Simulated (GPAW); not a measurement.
## Dielectric function and optical constants of PbSe (Clausthalite)

Aim: the dielectric function of PbSe (Clausthalite), and the optical constants that follow from it.

Main program and level: GPAW 26.7.0; DFT, PBE, plane-wave PAW (GPAW data sets), scalar-relativistic, RPA, optical limit.

Report form: the programs' logs are mostly left out.

## (1) The structure

The structure is cubic, space group Fm-3m (No. 225). Conventional cell: a = 6.121 Å, b = 6.121 Å, c = 6.121 Å, α = 90.00°, β = 90.00°, γ = 90.00°. Nearest to Pb lie 6 Se at 3.06 Å. Se has 6 Pb at 3.06 Å nearest. Farther neighbours and most contacts between anions are not listed.

## (2) Ground state

First the ground state: is it a metal or has it a gap?

This step: DFT, PBE, plane-wave PAW (GPAW data sets), scalar-relativistic, ground state (GPAW 26.7.0).

The input, gs.py:

```python
from ase import Atoms
from ase.dft.bandgap import bandgap
from gpaw import GPAW, PW, FermiDirac

atoms = Atoms(['Pb', 'Se'],
              cell=[[0.000000000000, 3.060650000000, 3.060650000000],
                    [3.060650000000, 0.000000000000, 3.060650000000],
                    [3.060650000000, 3.060650000000, 0.000000000000]],
              scaled_positions=[[0.000000000000, 0.000000000000, 0.000000000000],
                                [0.500000000000, 0.500000000000, 0.500000000000]],
              pbc=[True, True, True])
atoms.calc = GPAW(mode=PW(500), xc='PBE', kpts={'size': (6, 6, 6), 'gamma': True},
                  occupations=FermiDirac(0.05), maxiter=150, txt='gs.txt')
print('energy (eV)', atoms.get_potential_energy())
print('Fermi level (eV)', atoms.calc.get_fermi_level())
print('valence electrons', atoms.calc.get_number_of_electrons())
print('gap (eV)', bandgap(atoms.calc, output=None)[0])
print('direct gap (eV)', bandgap(atoms.calc, direct=True, output=None)[0])
atoms.calc.write('gs.gpw')
```

Launch:

```sh
$ OMP_NUM_THREADS=1 python gs.py
```

Run time: 11 s. Hardware: 1 thread of Arm Neoverse N1, shared host; peak memory 0.14 GiB.

This step gave:

- energy: -8.396 eV
- Fermi energy: 6.261 eV
- gap on the k-mesh: 0.2438 eV
- direct gap on the mesh: 0.2438 eV
- electrons: 20

There is a gap, 0.24 eV on this mesh (points off the mesh can give less), so no carriers' term is needed.

## (3) Bands for the response

At the fixed density, many empty bands are solved on the mesh of the response, since the spectrum sums over them.

This step: DFT, PBE, plane-wave PAW (GPAW data sets), scalar-relativistic, bands at fixed density (GPAW 26.7.0).

The input, nscf.py:

```python
from ase.dft.bandgap import bandgap
from gpaw import GPAW, FermiDirac

calc = GPAW('gs.gpw').fixed_density(kpts={'size': (10, 10, 10), 'gamma': True}, nbands=44, convergence={'bands': 38},
                                    occupations=FermiDirac(0.001), txt='nscf.txt')
print('gap (eV)', bandgap(calc, output=None)[0])
print('direct gap (eV)', bandgap(calc, direct=True, output=None)[0])
print('top band over the Fermi level (eV)', min(calc.get_eigenvalues(kpt=k)[37] for k in range(len(calc.get_ibz_k_points()))) - calc.get_fermi_level())
calc.write('full.gpw', mode='all')
```

Launch:

```sh
$ OMP_NUM_THREADS=1 python nscf.py
```

Elapsed: 2.6 min, on 1 thread; peak memory 0.21 GiB.

## (4) Dielectric function, RPA

Local fields let the induced charge screen the field inside the cell, which as a rule lowers ε, most along directions where the density is uneven.

This step: DFT, PBE, plane-wave PAW (GPAW data sets), scalar-relativistic, RPA, optical limit (GPAW 26.7.0).

The input, df.py:

```python
from gpaw.response.df import DielectricFunction

df = DielectricFunction('full.gpw', frequencies={'type': 'nonlinear', 'domega0': 0.03, 'omega2': 8},
                        ecut=50,
                        eta=0.15,
                        nbands=38,
                        txt='df.txt')
for direction in ['x']:
    df.get_dielectric_function(xc='RPA', direction=direction, filename=f'df_{direction}.csv')
```

Launch:

```sh
$ OMP_NUM_THREADS=1 python df.py
```

Run time: 21 s. Hardware: 1 thread; peak memory 0.3 GiB.

Numbers from this step:

| Quantity | Value |
| --- | --- |
| electronic dielectric constant ε∞, mean over x, y and z (by symmetry where fewer were run) | 27.40 |

Some rows of df_x.csv (energy; Re and Im without local fields; Re and Im with them):

```text
0.000000, 29.189474, -0.000000, 27.400599, -0.000000
0.460735, 20.177591, 3.103563, 18.440933, 3.034439
0.943989, 25.892161, 3.151176, 23.807059, 2.915057
1.451455, 25.950858, 11.887645, 23.740083, 11.117419
1.984998, 33.287208, 23.463780, 30.129005, 20.666185
2.546682, -11.522785, 39.527854, -9.182160, 38.565457
3.138794, -2.901358, 20.344231, -2.498552, 18.623256
3.763875, -11.900678, 12.992933, -10.968408, 13.290585
4.424758, -5.645976, 5.256502, -5.645941, 4.999397
5.124608, -3.230585, 3.849682, -3.377252, 3.588126
5.866977, -1.713475, 2.815414, -2.110358, 2.497798
6.655862, -0.553046, 2.932059, -1.026207, 2.321887
7.495775, -0.009640, 3.390328, -0.354401, 2.316636
8.391833, -1.155468, 3.204541, -0.771334, 2.405361
9.349861, -1.152066, 2.220768, -0.905498, 1.673179
10.376517, -0.988394, 1.767781, -0.542119, 1.264236
11.479449, -0.719200, 1.492898, -0.178708, 1.131107
12.667487, -0.639240, 0.964049, -0.181522, 0.914227
13.950874, -0.340093, 0.532083, -0.183157, 0.585230
```

Sum at mesh points, not converged in k; values under the direct gap are tails of Lorentzian lines. The Im ε, E ∥ x by photon energy; read off at these points:

| photon energy (eV) | Im ε, E ∥ x |
| --- | --- |
| 0.00 | 0 |
| 0.24 | 7.94 |
| 0.50 | 2.57 |
| 1.00 | 3.60 |
| 1.50 | 11.1 |
| 2.00 | 21.2 |
| 2.39 | 50.2 |
| 2.50 | 43.5 |
| 3.00 | 16.5 |
| 3.50 | 17.5 |
| 4.00 | 7.00 |
| 4.50 | 4.99 |
| 5.00 | 3.52 |
| 5.50 | 3.05 |
| 6.00 | 2.40 |
| 6.50 | 2.36 |
| 7.00 | 2.64 |
| 7.50 | 2.32 |
| 8.00 | 2.79 |
| 8.50 | 2.49 |
| 9.00 | 1.97 |
| 9.50 | 1.57 |
| 10.00 | 1.69 |
| 10.50 | 1.32 |
| 11.00 | 1.29 |
| 11.50 | 1.16 |
| 12.00 | 1.06 |
| 12.50 | 0.963 |
| 13.00 | 1.07 |
| 13.50 | 0.868 |

Sum at mesh points, not converged in k. The reflectivity at normal incidence, E ∥ x by photon energy; read off at these points:

| photon energy (eV) | reflectivity at normal incidence, E ∥ x (%) |
| --- | --- |
| 0.00 | 46.1 |
| 0.50 | 39.3 |
| 1.00 | 44.5 |
| 1.50 | 46.2 |
| 2.00 | 53.1 |
| 2.50 | 67.3 |
| 2.59 | 67.8 |
| 3.00 | 55.3 |
| 3.50 | 60.0 |
| 3.94 | 71.5 |
| 4.00 | 70.7 |
| 4.50 | 60.6 |
| 5.00 | 56.8 |
| 5.50 | 51.3 |
| 6.00 | 44.7 |
| 6.50 | 36.7 |
| 7.00 | 32.1 |
| 7.50 | 25.2 |
| 8.00 | 29.7 |
| 8.50 | 32.0 |
| 8.70 | 35.0 |
| 9.00 | 33.1 |
| 9.50 | 31.4 |
| 10.00 | 31.3 |
| 10.17 | 34.3 |
| 10.50 | 27.6 |
| 11.00 | 27.1 |
| 11.50 | 21.4 |
| 12.00 | 25.7 |
| 12.50 | 24.1 |
| 13.00 | 23.1 |
| 13.50 | 30.8 |
| 13.69 | 34.3 |

Sum at mesh points, not converged in k; values under the direct gap are tails of Lorentzian lines. Loss function −Im 1/ε at q → 0, E ∥ x against energy loss; read off at these points:

energy loss (eV), loss function −Im 1/ε at q → 0, E ∥ x and a bar:
```
     0.00       0.00 
     0.50       0.01 
     1.00       0.01 
     1.50       0.02 
     2.00       0.02 
     2.50       0.02 #
     3.00       0.06 ##
     3.50       0.05 #
     4.00       0.05 #
     4.50       0.10 ###
     5.00       0.14 ####
     5.50       0.18 #####
     6.00       0.26 #######
     6.50       0.33 ##########
     7.00       0.34 ##########
     7.50       0.42 ############
     8.00       0.34 ##########
     8.50       0.36 ##########
     9.00       0.42 ############
     9.50       0.53 ###############
    10.00       0.50 ##############
    10.50       0.67 ###################
    11.00       0.69 ####################
    11.40       0.91 ##########################
    11.50       0.84 ########################
    12.00       0.86 #########################
    12.50       0.97 ############################
    12.67       1.05 ##############################
    13.00       0.89 #########################
    13.50       0.93 ##########################
```

Sum at mesh points, not converged in k; values under the direct gap are tails of Lorentzian lines. Table of Im ε, E ∥ x by photon energy; read off at these points:

| photon energy (eV) | without local fields | with local fields |
| --- | --- | --- |
| 0.00 | 0 | 0 |
| 0.24 | 8.06 | 7.94 |
| 0.50 | 2.64 | 2.57 |
| 1.00 | 3.90 | 3.60 |
| 1.50 | 11.9 | 11.1 |
| 2.00 | 24.1 | 21.2 |
| 2.36 | 54.9 | 49.6 |
| 2.39 | 54.7 | 50.2 |
| 2.50 | 45.2 | 43.5 |
| 3.00 | 17.8 | 16.5 |
| 3.50 | 18.5 | 17.5 |
| 4.00 | 6.97 | 7.00 |
| 4.50 | 5.28 | 4.99 |
| 5.00 | 3.76 | 3.52 |
| 5.50 | 3.30 | 3.05 |
| 6.00 | 2.76 | 2.40 |
| 6.50 | 2.87 | 2.36 |
| 7.00 | 3.41 | 2.64 |
| 7.50 | 3.40 | 2.32 |
| 8.00 | 3.85 | 2.79 |
| 8.50 | 3.19 | 2.49 |
| 9.00 | 2.58 | 1.97 |
| 9.50 | 2.27 | 1.57 |
| 10.00 | 2.07 | 1.69 |
| 10.50 | 1.79 | 1.32 |
| 11.00 | 1.62 | 1.29 |
| 11.50 | 1.50 | 1.16 |
| 12.00 | 1.15 | 1.06 |
| 12.50 | 0.977 | 0.963 |
| 13.00 | 0.877 | 1.07 |
| 13.50 | 0.595 | 0.868 |

At chosen wavelengths:

| wavelength (nm) | n | k | R (%) | 1/α |
| --- | --- | --- | --- | --- |
| 1550 | 4.69 | 0.216 | 42.1 | 570 nm |
| 800 | 4.99 | 1.116 | 46.2 | 57 nm |
| 633 | 5.76 | 1.679 | 52.5 | 30 nm |
| 532 | 5.99 | 4.005 | 63.1 | 11 nm |
| 308 | 1.06 | 3.156 | 70.2 | 7.8 nm |
| 248 | 0.84 | 2.095 | 56.8 | 9.4 nm |
| 193 | 0.84 | 1.434 | 38.3 | 11 nm |

Below the direct gap, k and the depth come from the tails of the Lorentzian lines, not from transitions.

## (5) Summary of results

```
electronic dielectric constant ε∞, mean over x, y and z (by symmetry where fewer were run) (RPA) : 27.4
```

**Reading.** At this level (PBE, RPA) PbSe has ε∞ = 27.4 and n = 4.69 at 1550 nm. On the mesh the gap is 0.24 eV and the least direct gap 0.24 eV. Local fields change the static value along x from 29.19 to 27.40 (-6 %). Excitons and phonon-assisted transitions are missing; PBE gaps are as a rule too small, which pulls the onset down and ε∞ up, while the missing spin-orbit coupling works the other way with such heavy atoms. Spin-orbit coupling is left out although heavy atoms are present. The gap is small and seen on the mesh alone; bands may touch between the points, and no carriers' term was added. The sum runs over mesh points 0.18 Å⁻¹ apart with no interpolation, so peaks are partly noise of the mesh; over so small a direct gap single mesh points weigh heavily, so ε∞, n and their changes from run to run can be far off.

[Machine, clock and banner lines and Python warnings are left out of the logs.]

[Logs are printed without paths, hosts, clocks, repeated set-up lines and the standing remarks that a program may print on its own settings, such as how far it seeks lower states.]

[Hosts, paths, dates, database ids (printed as entryN), source tags and the programs' standing remarks are cut or masked in the printed files.]
